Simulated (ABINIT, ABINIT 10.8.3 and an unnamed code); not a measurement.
# Do two plane-wave codes agree on ZnS2 (Pa-3)?

Aim: repeat a many-body step on ZnS2 (Pa-3) in a second program.

Program: ABINIT 10.8.3 and the unnamed code. Level of theory: LDA and many-body steps on it, plane waves. Results are calculated unless marked as measured.

**1. The structure**

The structure is cubic, space group Pa-3 (No. 205). Conventional cell: a = 5.945 Å, b = 5.945 Å, c = 5.945 Å, α = 90.00°, β = 90.00°, γ = 90.00°. Zn has 6 S at 2.52 Å nearest. Nearest to S lie 1 S at 2.06 Å and 3 Zn at 2.52 Å. Farther neighbours and most contacts between anions are not listed.

The cell and positions are those that the Materials Project relaxed with its own functionals (PBE, PBE+U or r2SCAN), kept fixed.

**2. Empty states on the mesh, 2×2×2 mesh, 771 bands**

This step: ABINIT 10.8.3; DFT, LDA, plane waves, norm-conserving pseudopotentials.

The sums over transitions need many empty states on a uniform mesh; this step solves for them.

The input, run.abi:

```
acell 3*1.0 Angstrom
rprim 
  5.945430460000 0.000000000000 0.000000000000
  0.000000000000 5.945430460000 0.000000000000
  0.000000000000 0.000000000000 5.945430460000
ntypat 2
znucl 30 16
natom 12
typat 1 1 1 1 2 2 2 2 2 2 2 2
xred 
  0.500000000000 0.500000000000 0.000000000000
  0.500000000000 0.000000000000 0.500000000000
  0.000000000000 0.500000000000 0.500000000000
  0.000000000000 0.000000000000 0.000000000000
  0.100246390000 0.899753610000 0.399753610000
  0.899753610000 0.399753610000 0.100246390000
  0.399753610000 0.100246390000 0.899753610000
  0.600246390000 0.600246390000 0.600246390000
  0.899753610000 0.100246390000 0.600246390000
  0.100246390000 0.600246390000 0.899753610000
  0.600246390000 0.899753610000 0.100246390000
  0.399753610000 0.399753610000 0.399753610000
pp_dirpath "pseudos"
pseudos "Zn.upf, S.upf"
ecut 30
ngkpt 2 2 2
nshiftk 1
shiftk 0 0 0
kptopt 1
chksymbreak 0
iscf -2
irdden 1
istwfk *1
nband 771
nbdbuf 70
tolwfr 1e-09
nstep 60
prtvol 0
indata_prefix "in"
outdata_prefix "out"
tmpdata_prefix "tmp"
```

The run is started by

```
$ OMP_NUM_THREADS=4 mpirun -n 4 abinit run.abi > log
```

Numbers of over 12 decimals in the logs are rounded to 6 here.

The log of the run:

```text
.Version 10.8.3 of ABINIT. v10.8.2 released Aug 2026.

 Symmetries : space group Pa -3 (#205); Bravais cP (primitive cubic)
[... echo of the input left out ...]
== DATASET  1 ==================================================================
-   mpi_nproc: 4, omp_nthreads: 4 (-1 if OMP is not activated)

--- !DatasetInfo
iteration_state: {dtset: 1, }
dimensions: {natom: 12, nkpt: 4, mband: 771, nsppol: 1, nspinor: 1, nspden: 1, mpw: 11152, }
cutoff_energies: {ecut:  30.0, pawecutdg:  -1.0, }
[...]
4.46850    4.46858    4.47259    4.47261    4.47271    4.47287    4.48018    4.48486
   4.48523    4.48543    4.49639    4.49654    4.49793    4.50467    4.50670    4.51587
   4.51778    4.51996    4.54214
 prteigrs : prtvol=0 or 1, do not print more k-points.

== END DATASET(S) ==============================================================
================================================================================

 -outvars: echo values of variables after computation  --------
            nband         771
             nkpt           4
          spgroup         205
 [... the other variables as echoed above ...]

 Calculation completed.
```

This step gave:

```
gap                                                           : 1.640 eV
k of the valence top                                          : 0, 0, 0
k of the conduction bottom                                    : 0, 0, 0
least direct gap                                              : 1.640 eV
k points computed                                             : 4
lowest point of the top converged band, above the valence top : 110.0333 eV
```

On this mesh the gap is 1.640 eV.

The density comes from a self-consistent run that is not shown.

**3. Screening, 2×2×2 mesh, 323 bands, screening to 176.9 eV**

The RPA dielectric matrix is built and inverted for each q.

This step: RPA screening on LDA, plane waves, norm-conserving pseudopotentials.

run.abi: that of step 2 with these lines changed.

```diff
@@ -30,10 +30,11 @@
 chksymbreak 0
-iscf -2
-irdden 1
 istwfk *1
-nband 771
-nbdbuf 70
-tolwfr 1e-09
-nstep 60
-prtvol 0
+occopt 1
+irdwfk 1
+optdriver 3
+nband 323
+ecuteps 6.5
+inclvkb 2
+awtr 1
+symchi 1
 indata_prefix "in"
```

The run is started by

```
$ OMP_NUM_THREADS=1 mpirun -n 16 abinit run.abi > log
```

The log of the run:

```text
.Version 10.8.3 of ABINIT. v10.8.2 released Aug 2026.

 Symmetries : space group Pa -3 (#205); Bravais cP (primitive cubic)
[... echo of the input left out ...]
== DATASET  1 ==================================================================
-   mpi_nproc: 16, omp_nthreads: 1 (-1 if OMP is not activated)

--- !DatasetInfo
iteration_state: {dtset: 1, }
dimensions: {natom: 12, nkpt: 4, mband: 323, nsppol: 1, nspinor: 1, nspden: 1, mpw: 11152, }
cutoff_energies: {ecut:  30.0, pawecutdg:  -1.0, }
electrons: {nelect:   1.28000000E+02, charge:   0.00000000E+00, occopt:   1.00000000E+00, tsmear:   1.00000000E-02, }

 SCREENING: Calculation of the susceptibility and dielectric matrices

 Based on a program developped by R.W. Godby, V. Olevano, G. Onida, and L. Reining.
 Incorporated in ABINIT by V. Olevano, G.-M. Rignanese, and M. Torrent.
.Using double precision arithmetic ; gwpc =  8

[... cell and pseudopotentials left out ...]
--------------------------------------------------------------------------------

 ==== K-mesh for the wavefunctions ====
 Number of points in the irreducible wedge :     4
[... list of points left out ...]
 Together with 24 symmetry operations and time-reversal symmetry
 yields     8 points in the full Brillouin Zone.

 ==== Q-mesh for the screening function ====
 Number of points in the irreducible wedge :     4
[... list of points left out ...]
 Together with 24 symmetry operations and time-reversal symmetry
 yields     8 points in the full Brillouin Zone.

 setmesh: FFT mesh size selected  =    48x   48x   48
          total number of points  =       110592

 vcoul_init : cutoff-mode = AUXILIARY_FUNCTION
 q-points for optical limit:   1
     1)      0.000010    0.000020    0.000030

- screening: taking advantage of time-reversal symmetry
- Maximum band index for partially occupied states nbvw = 64
- Remaining bands to be divided among processors   nbcw = 259
- Number of bands treated by each node ~16

 Number of electrons calculated from density =  128.0000; Expected =  128.0000
 average of density, n =  0.090253
 r_s =    1.3830
 omega_plasma =   28.9793 [eV]

 calculating chi0 at frequencies [eV] :
  1    0.000000E+00    0.000000E+00
  2    0.000000E+00    2.897926E+01

--------------------------------------------------------------------------------
  q-point number  1        q = ( 0.000000, 0.000000, 0.000000) [r.l.u.]
--------------------------------------------------------------------------------
[... chi0 elements left out ...]
 For q-point:  0.000010 0.000020 0.000030
  dielectric constant =   9.5987
  dielectric constant without local fields =  10.6343

  Average fulfillment of the sum rule on Im[epsilon] for q-point    1 :     44.34  [%]
[... wings left out ...]
  q-point number  2        q = ( 0.500000, 0.000000, 0.000000) [r.l.u.]
--------------------------------------------------------------------------------
[... chi0 elements left out ...]
  Average fulfillment of the sum rule on Im[epsilon] for q-point    2 :     46.90  [%]

 [... 2 further q-points ...]
```

This step gave:

```yaml
eps_infinity_with_local_fields_on_this_mesh_along_the_program_s_q_direction: 9.599
the_same_without_local_fields: 10.63
plasma_frequency: 28.98 eV
plane_waves_in_the_screening_matrix: 1141
```

Local fields lower ε∞ by 10 %. On a Γ-centred mesh this coarse the value itself is usually too large, while a short band sum pulls it down.

**4. ABINIT, norm-conserving, Godby-Needs plasmon pole**

The self-energy is evaluated for the states that the input lists, and the levels follow from it, in one-shot runs by the linearised quasiparticle equation.

This step: G0W0 on LDA, plane waves, norm-conserving pseudopotentials.

run.abi: that of step 3 with these lines changed.

```diff
@@ -33,8 +33,15 @@
 irdwfk 1
-optdriver 3
+optdriver 4
 nband 323
+gwcalctyp 0
+ecutsigx 30
+symsigma 1
+nkptgw 1
+kptgw 
+  0.0000000000 0.0000000000 0.0000000000
+bdgw 
+  63 66
 ecuteps 6.5
-inclvkb 2
-awtr 1
-symchi 1
+irdscr 1
+ppmodel 1
 indata_prefix "in"
```

The log of the run:

```text
.Version 10.8.3 of ABINIT. v10.8.2 released Aug 2026.

 Symmetries : space group Pa -3 (#205); Bravais cP (primitive cubic)
[... echo of the input left out ...]
== DATASET  1 ==================================================================
-   mpi_nproc: 16, omp_nthreads: 1 (-1 if OMP is not activated)

--- !DatasetInfo
iteration_state: {dtset: 1, }
dimensions: {natom: 12, nkpt: 4, mband: 323, nsppol: 1, nspinor: 1, nspden: 1, mpw: 11152, }
cutoff_energies: {ecut:  30.0, pawecutdg:  -1.0, }
electrons: {nelect:   1.28000000E+02, charge:   0.00000000E+00, occopt:   1.00000000E+00, tsmear:   1.00000000E-02, }

 SIGMA: Calculation of the GW corrections

 Based on a program developped by R.W. Godby, V. Olevano, G. Onida, and L. Reining.
 Incorporated in ABINIT by V. Olevano, G.-M. Rignanese, and M. Torrent.
.Using double precision arithmetic ; gwpc =  8

[... cell and pseudopotentials left out ...]
--------------------------------------------------------------------------------

 ==== K-mesh for the wavefunctions ====
 Number of points in the irreducible wedge :     4
[... list of points left out ...]
 Together with 24 symmetry operations and time-reversal symmetry
 yields     8 points in the full Brillouin Zone.

 ==== Q-mesh for screening function ====
 Number of points in the irreducible wedge :     4
[... list of points left out ...]
 Together with 24 symmetry operations and time-reversal symmetry
 yields     8 points in the full Brillouin Zone.

 vcoul_init : cutoff-mode = AUXILIARY_FUNCTION
 q-points for optical limit:   1
     1)      0.000010    0.000020    0.000030
 setmesh: FFT mesh size selected  =    60x   60x   60
          total number of points  =       216000

 Number of electrons calculated from density =  128.0000; Expected =  128.0000
 average of density, n =  0.090253
 r_s =    1.3830
 omega_plasma =   28.9793 [eV]

 === KS Band Gaps ===
  >>>> For spin  1
   Minimum direct gap =   1.6397 [eV], located at k-point      :   0.0000  0.0000  0.0000
   Fundamental gap    =   1.6397 [eV], Top of valence bands at :   0.0000  0.0000  0.0000
                                       Bottom of conduction at :   0.0000  0.0000  0.0000
 SIGMA fundamental parameters:
 PLASMON POLE MODEL  1
 number of plane-waves for SigmaX                11067
 number of plane-waves for SigmaC and W           1141
 number of plane-waves for wavefunctions         11067
 number of bands                                   323
 number of independent spin polarizations            1
 number of spinorial components                      1
 number of k-points in IBZ                           4
 number of q-points in IBZ                           4
 number of symmetry operations                      24
 number of k-points in BZ                            8
 number of q-points in BZ                            8
 number of frequencies for dSigma/dE                 9
 frequency step for dSigma/dE [eV]                0.25
 number of omega for Sigma on real axis              0
 max omega for Sigma on real axis  [eV]           0.00
 zcut for avoiding poles [eV]                     0.10

 EPSILON^-1 parameters (SCR file):
 dimension of the eps^-1 matrix on file           1141
 dimension of the eps^-1 matrix used              1141
 number of plane-waves for wavefunctions         11067
 number of bands                                   323
 number of q-points in IBZ                           4
 number of frequencies                               2
 number of real frequencies                          1
 number of imag frequencies                          1

 matrix elements of self-energy operator (all in [eV])

 Perturbative Calculation

--- !SelfEnergy_ee
iteration_state: {dtset: 1, }
kpoint     : [   0.000,    0.000,    0.000, ]
spin       : 1
KS_gap     :    1.640
QP_gap     :    2.677
Delta_QP_KS:    1.037
data: !SigmaeeData |
     Band     E0 <VxcDFT>   SigX SigC(E0)      Z dSigC/dE  Sig(E)    E-E0       E
       63   5.708 -15.516 -18.122   2.085   0.783  -0.278 -15.924  -0.408   5.300
       64   5.708 -15.516 -18.122   2.085   0.783  -0.278 -15.924  -0.408   5.300
       65   7.348 -11.786  -6.981  -4.008   0.790  -0.266 -11.157   0.629   7.977
       66   7.832 -13.778  -8.628  -4.069   0.797  -0.255 -12.916   0.862   8.693

== END DATASET(S) ==============================================================
================================================================================

 -outvars: echo values of variables after computation  --------
           etotal      0.0000000000E+00
            nband         323
             nkpt           4
          spgroup         205
 [... the other variables as echoed above ...]

 Calculation completed.
```

This step gave:

```
G0W0 gap on the points computed              : 2.677 eV
starting gap on the mesh                     : 1.640 eV
k of the valence top                         : 0, 0, 0
k of the conduction bottom                   : 0, 0, 0
Z at the valence top                         : 0.783
Z at the conduction bottom                   : 0.79
least direct G0W0 gap on the computed points : 2.677 eV
```

The gap on the mesh goes from 1.64 eV to 2.68 eV, a correction of +1.04 eV.

**5. The unnamed code, norm-conserving, Godby-Needs plasmon pole**

This step: unnamed code; G0W0 on LDA, plane waves, norm-conserving pseudopotentials.

G0W0 replaces the xc potential by the self-energy, built once from these orbitals. Only a window of levels is corrected, while the sums run over the empty bands that the input names.

The input, input.yaml:

```yaml
crystal:
  lattice:
    - [5.94543046, 0.0, 0.0]
    - [0.0, 5.94543046, 0.0]
    - [0.0, 0.0, 5.94543046]
  atoms:
    - { symbol: Zn, position: [0.5, 0.5, 0.0] }
    - { symbol: Zn, position: [0.5, 0.0, 0.5] }
    - { symbol: Zn, position: [0.0, 0.5, 0.5] }
    - { symbol: Zn, position: [0.0, 0.0, 0.0] }
    - { symbol: S, position: [0.10024639, 0.89975361, 0.39975361] }
    - { symbol: S, position: [0.89975361, 0.39975361, 0.10024639] }
    - { symbol: S, position: [0.39975361, 0.10024639, 0.89975361] }
    - { symbol: S, position: [0.60024639, 0.60024639, 0.60024639] }
    - { symbol: S, position: [0.89975361, 0.10024639, 0.60024639] }
    - { symbol: S, position: [0.10024639, 0.60024639, 0.89975361] }
    - { symbol: S, position: [0.60024639, 0.89975361, 0.10024639] }
    - { symbol: S, position: [0.39975361, 0.39975361, 0.39975361] }
kpoints:
  mp_grid: { grid: [2, 2, 2] }
hamiltonian:
  xc: lda
  pseudopotentials: { kind: nc, accuracy: standard }
scf:
  occupations: { method: fixed }
gw:
  n_empty_bands: 259
  ecut_chi: 176.87
  qp_bands: [v2, c2]
  qp_kpoints: [[0.0, 0.0, 0.0]]
  screening: { model: godby_needs }
  pair_densities: pseudo
  plasmon_pole_fit_frequency: 28.9793
basis:
  ecutwfc: 816.34
```

The run is started by

```
$ dft run input.yaml --threads 16 --pin off --max-ram 29491MiB --backend cpu --events-out ev --progress --plain --runs-dir out
```

The log of the run:

```text
Warning: basis.ecutwfc = 816.34 eV is below the records' recommended 1142.878222 eV, and the density's cutoff is lower with it unless basis.ecutrho_ratio is high enough to keep the records' density cutoff: compare with a run at a higher cutoff
Engine: dft, aarch64-unknown-linux-gnu
Pseudopotentials: kind: nc
Pseudopotential: Zn, nc, valence charge 20, recommended cutoff 1142.878222 eV (normal), Zn.nc.paw (PseudoDojo's, or run here from an input of PseudoDojo's; its table is named by hamiltonian.pseudopotentials.accuracy)
Pseudopotential: S, nc, valence charge 6, recommended cutoff 734.707429 eV (normal), S.nc.paw (PseudoDojo's, or run here from an input of PseudoDojo's; its table is named by hamiltonian.pseudopotentials.accuracy)
Functional definition: SPW92
  exchange = slater_x
  correlation = pw_c
Crystal: 12 atoms, lattice volume = 210.160 Å³
Basis set: ecut = 816.34 eV, 11067 PW (Γ)
Bands: 77, of which v1, the nominal top of the filled ones, is band 64 counted from 1 (63 counted from 0)
Symmetry: 24 space group operations
Space group: Pa-3 (ITA 205), of the structure as read, at distance tolerance 5.9e-5 Å
k-points: 4 of 8
Non-local potential: Zn, projectors of the file, l = 0: 2, l = 1: 2, l = 2: 2
Non-local potential: S, projectors of the file, l = 0: 2, l = 1: 2, l = 2: 2
Initial density: superposition of atomic densities (chi_scale 0.1, normalization cell, long waves kept (reshape's long-wave potential 0.00 eV rms))
Initial wavefunctions: pseudopotential atomic-orbital guess
Functional: x = slater, c = lda
SCF iter   1: F=—  HF=-25151.455110 eV  |F-HF|=—  |Δ(HF+E_count)|=         —  Δρ=7.30e-2  dr2=7.49e0  ethr=3.10e-3  ⟨swp⟩=5.0  Hψ=1196  notcnv=0  defer=35
preconditioner: auto → Resta (q_TF=auto, 2.512 Å⁻¹)  ε∞=5.9  [insulator: Δε(μ)=1.710 eV  Ē_g=11.357 eV  n_scr=56 (ndim 8)  ℏωp=25.1 eV  f_vac=0.000  ε∞_Penn≈5.9]
SCF iter   2: F=—  HF=-25149.209642 eV  |F-HF|=—  |Δ(HF+E_count)|=    2.25e0  Δρ=2.82e-2  dr2=1.13e0  ethr=3.10e-3  ⟨swp⟩=3.0  Hψ=543  notcnv=0  defer=38
SCF iter   3: F=—  HF=-25148.816351 eV  |F-HF|=—  |Δ(HF+E_count)|=   3.93e-1  Δρ=7.23e-3  dr2=1.12e-1  ethr=8.86e-4  ⟨swp⟩=3.5  Hψ=527  notcnv=0  defer=38
SCF iter   4: F=—  HF=-25148.778087 eV  |F-HF|=—  |Δ(HF+E_count)|=   3.83e-2  Δρ=1.50e-3  dr2=4.69e-3  ethr=8.79e-5  ⟨swp⟩=3.2  Hψ=472  notcnv=0  defer=40
SCF iter   5: F=—  HF=-25148.777680 eV  |F-HF|=—  |Δ(HF+E_count)|=   4.07e-4  Δρ=3.75e-4  dr2=1.98e-4  ethr=3.67e-6  ⟨swp⟩=2.5  Hψ=494  notcnv=0  defer=40
SCF iter   6: F=—  HF=-25148.777712 eV  |F-HF|=—  |Δ(HF+E_count)|=   3.20e-5  Δρ=4.55e-5  dr2=2.59e-6  ethr=1.55e-7  ⟨swp⟩=3.0  Hψ=591  notcnv=0  defer=40
SCF iter   7: F=—  HF=-25148.777712 eV  |F-HF|=—  |Δ(HF+E_count)|=   7.55e-7  Δρ=8.92e-6  dr2=1.12e-7  ethr=2.02e-9  ⟨swp⟩=2.2  Hψ=490  notcnv=0  defer=37
SCF iter   8: F=-25148.777712 eV  HF=-25148.777712 eV  |F-HF|=6.62e-10  |Δ(HF+E_count)|=   1.60e-8  Δρ=1.43e-6  dr2=2.65e-9  ethr=7.81e-11  ⟨swp⟩=13.5  Hψ=1275  notcnv=0
SCF 1 converged in 8 iterations: F = -25148.777712 eV  dr2 = 2.65e-9
NSCF: frozen V_eff on 4 k-points
G₀W₀ screening: q 1/4
[... further progress lines ...]
SCF converged after 8 iterations
Free energy (F): -25148.777712 eV
Harris-Foulkes:  -25148.777712 eV  (|F-HF|=6.62e-10)
Internal energy: -25148.777712 eV  (E = F + TS)
E sigma→0 (E₀):  -25148.777712 eV
Fermi energy:    9.095759 eV
--- Per-component energies (eV) ---
  E_band       = -2405.681010
  E_kinetic    = 10874.839273
  E_local      = -25316.742441  (includes V_loc(G=0)·N_el)
  E_nonlocal   = -4901.376057
  E_hartree    = 10166.440852
  E_xc         = -3099.903194
  E_vxc        = -3395.280494  (∫ρ·V_xc dr)
  E_ewald      = -12872.036146
  E_smearing   = -0.000000  (= −TS)
  E_closure    = -0.000000  (closes the sum)
  Σ components = -25148.777712   (vs F -25148.777712, Δ=0.00e0)
--- Band table (eV) ---
  k-point 0: bands = [... 60 lower, 8.3713, 8.3713, 9.0958, 9.0958, 10.7313, 11.2143, 11.8689, 11.8689, ... 9 higher]
  k-point 1: bands = [... 60 lower, 7.2586, 7.2586, 8.8728, 8.8728, 10.9033, 10.9033, 10.9593, 10.9593, ... 9 higher]
  k-point 2: bands = [... 60 lower, 7.4200, 7.4200, 7.4200, 7.4200, 10.7561, 10.7561, 10.7561, 10.7561, ... 9 higher]
  k-point 3: bands = [... 60 lower, 6.7332, 6.7332, 6.7332, 6.7332, 10.9159, 10.9159, 10.9159, 10.9159, ... 9 higher]
--- G₀W₀: ω_p = 28.9793 eV, 8 q-points, 259 empty bands' worth ---
  eigenvalues of the whole cell's RPA ε∞ on this k-mesh (on a slab, of 1 + 4πα/V) = 9.6224, 9.6224, 9.6224; static W/v taken at q = 0 is 0.103924
  GN-PPA: 2675406/10228697 pairs with Re ω̃² < 0 across q-mesh
  bands read: the sum over 323 bands ends inside a degenerate multiplet in 4 slots, whose members it reads at an even weight; the widest, k=2: bands 321 to 324 (counted from 1) at 3/4 each
    ik  band        ε_KS         Σx   Σc(E_QP)       V_xc       Z   E_QP_lin       E_QP  E_QP is
     0    63      9.0958   -18.5041     2.4074   -15.5091  0.7778     8.5063     8.5082  root
     0    64      9.0958   -18.5041     2.4074   -15.5091  0.7778     8.5063     8.5082  root
     0    65     10.7313    -6.9803    -4.3042   -11.7837  0.7844    11.2322    11.2305  root
     0    66     11.2143    -8.6448    -4.4154   -13.7792  0.7920    11.9364    11.9332  root
```

Run time: 14 s. Hardware: 16 threads; peak memory 2.5 GiB.

In the SCF lines HF is the Harris–Foulkes energy and dr2 the Hartree energy of the density residual, in eV; the loop may stop once dr2 is under the threshold and the program's other checks hold. Hψ counts applications of the Hamiltonian.

Numbers from this step:

```
G0W0 gap on the points computed : 2.722 eV
starting gap on the mesh        : 1.636 eV
Z at the valence top            : 0.7778
Z at the conduction bottom      : 0.7844
k of the valence top            : 0, 0, 0
k of the conduction bottom      : 0, 0, 0
gap by the linearised equation  : 2.726 eV
```

Against G0W0 in ABINIT (2×2×2 mesh, 323 bands, screening to 176.9 eV, Godby-Needs plasmon pole), the gap moves by +0.045 eV.

(Part 1 of 2 ends here.)

[Paths, hosts, dates, memory and timing lines, banners, echoed tables and standing remarks are left out of the program output.]

[Logs are printed without paths, hosts, clocks, repeated set-up lines and the standing remarks that a program may print on its own settings, such as how far it seeks lower states.]

[Runs of the session that timed out or met a known fault of the program may be left out.]

[Hosts, paths, dates, database ids (printed as entryN), source tags and the programs' standing remarks are cut or masked in the printed files.]

[G0W0 gaps are taken among the corrected bands and points alone; a level outside them can change the order at an edge.]

[Where the unnamed code stands beside ABINIT at settings called matched, ABINIT's density can come from a denser mesh and the files from another edition; pairs whose starting gaps differed by over 0.03 eV were left out, so agreement reads better than it is.]
